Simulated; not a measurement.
System: BaMn2P2, space group I4/mmm.

It takes space group I4/mmm (No. 139, tetragonal). Conventional cell: a = 4.037 Å, b = 4.037 Å, c = 13.061 Å, α = 90.00°, β = 90.00°, γ = 90.00°. Nearest to Ba lie 8 P at 3.41 Å. Nearest to Mn lie 4 P at 2.46 Å. P has 4 Mn at 2.46 Å and 4 Ba at 3.41 Å nearest. Farther neighbours are not listed.

```
Ba Mn P
1.0
    -2.01850    2.01850    6.53050
     2.01850   -2.01850    6.53050
     4.03700    4.03700  -13.06100
Ba Mn P
2 4 4
Direct
  0.00000 0.00000 0.00000
  0.00000 0.00000 0.50000
  0.75000 0.25000 0.25000
  0.75000 0.25000 0.75000
  0.25000 0.75000 0.25000
  0.25000 0.75000 0.75000
  0.35700 0.35700 0.00000
  0.35700 0.35700 0.50000
  0.64300 0.64300 0.00000
  0.64300 0.64300 0.50000
```

Level of theory: PBE; plane-wave spin-polarised DFT, collinear, PAW, self-consistent single point; PAW set soft_1. Run with cutoff 420 eV, 12×12×6 k-mesh, Fermi-Dirac occupations, smearing width 0.05 eV, search for lower states off, initial order antiferro q=(0,0,1/2) +-+-, supercell matrix ([1, 0, 0], [0, 1, 0], [0, 0, 2]), start orbitals atoms, PAW set soft 1, starting moments 0 0 3.5 -3.5 3.5 -3.5 0 0 0 0 μB. Functional: PBE. The cell is a database entry; whether it is the phase that this substance takes at low temperature was not checked, so the results belong to this structure alone. The program's own search for lower states was off in the run that this rests on.

**Question.** What does the calculation give for the site moment?

Opposed moments of equal size cancel, so the cell has no net moment. Symmetry leaves 3 kinds of site among the 10 atoms, and equivalent atoms carry values of equal size. Of the site moment by atom, the largest in size is 3.28 μB, on Mn3.

Site moment by atom:

| atom | site moment (μB) |
| --- | --- |
| Ba1 | 0.00 |
| Ba2 | 0.00 |
| Mn3 | 3.28 |
| Mn4 | -3.28 |
| Mn5 | 3.28 |
| Mn6 | -3.28 |
| P7 | 0.00 |
| P8 | 0.00 |
| P9 | 0.00 |
| P10 | 0.00 |

Measured cost: 47 s on 4 threads of Arm Neoverse V1, shared host (SCF, PBE, spin-polarised, BaMn2P2, 10 atoms, k-mesh 12×12×6, cutoff 420 eV).

[Logs and program files are shortened in this print: banners, set-up blocks, solver, clock and traceback lines can be left out without a mark of their own.]

[Logs are printed without paths, hosts, clocks, repeated set-up lines and the standing remarks that a program may print on its own settings, such as how far it seeks lower states.]

[Hosts, paths, dates, database ids (printed as entryN), source tags and the programs' standing remarks are cut or masked in the printed files.]

[Where a cell is said to come from a database of computed structures, the database is the Materials Project.]
